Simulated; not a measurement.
# Ge (Fd-3m, 2 atoms in the cell): free strain along [111] against strain, fitted and tested on a withheld row

System: Ge (Fd-3m, 2 atoms in the cell), 2 Ge in the cell. From the study “Ge (Fd-3m, 2 atoms in the cell): modes against biaxial strain in the (111) plane”.

Method: DFT r2SCAN, scalar-relativistic, plane waves, PAW; PAW set soft_1. Settings shared by all rows: cutoff 500 eV, 12×12×12 k-mesh, Gaussian occupations, smearing width 0.02 eV. At strain (%) 3 and 4 the gap on the mesh is under 0.05 eV, where mesh and smearing no longer suit, so these members are left out. The PAW files were made for PBE; the program adapts parts of them to the functional of the run, but their partial waves stay those of PBE, an approximation that was not tested in this session. Only the zone centre was solved, so an instability at another wavevector cannot show here. The k mesh is shifted off Γ, so the gap on the mesh misses a band edge that lies there.

Stress is positive in compression; energies are extrapolated to zero smearing, and E0 is that at rest; members with a gap under 0.05 eV are left out; the edges not held and the atoms are relaxed in each cell; all runs use 12×12×12 k points and Gaussian smearing of 0.02 eV.

Computed values, one withheld:

```
strain (%)  free strain along [111] (%)
        -4                        1.453
        -3                        1.060
        -2                            ?
        -1                        0.333
         0                        0.000
         1                       -0.318
         2                       -0.618
```

What free strain along [111] should the row at strain = -2 % hold? Fit a suitable law to the other rows.

**Law.** A free edge answers a strain in proportion at first, so a parabola holds the ratio and its change. In symbols, y = c0 + c1 x + c2 x², both in %, with free strain along [111] in %.

**Fit.** Least squares on 6 rows gives c0 = -0.0015071, c1 = -0.32638 and c2 = 0.0092631.

```
strain (%)  computed      fit  computed − fit
        -4     1.453   1.4522          0.0008
        -3     1.060   1.0610         -0.0010
        -1     0.333   0.3341         -0.0011
         0     0.000  -0.0015          0.0015
         1    -0.318  -0.3186          0.0006
         2    -0.618  -0.6172         -0.0008
```

At zero strain the ratio is −c1 = 0.326, the biaxial relaxation ratio of this plane.

**Prediction.** At strain = -2 % the law predicts 0.6883 %. The computed value is 0.687 %, 0.0013 below the prediction (0.2 % of it). The row lies between fitted rows, so this is an interpolation. The miss is 1.3 times the rms residual of the fit, 0.0010.

Wall times in the study that this comes from, which may hold more runs than are used here (r2SCAN, Ge, 2 atoms, k-mesh 12×12×12, cutoff 500 eV), all on 4 threads of Arm Neoverse V2, shared host:

| run | runs | wall time |
| --- | --- | --- |
| cell relaxation | 8 | 6.1 to 19 s each |
| DFPT phonons | 7 | 38 to 48 s each |

[Logs are printed without paths, hosts, clocks, repeated set-up lines and the standing remarks that a program may print on its own settings, such as how far it seeks lower states.]

[Hosts, paths, dates, database ids (printed as entryN), source tags and the programs' standing remarks are cut or masked in the printed files.]
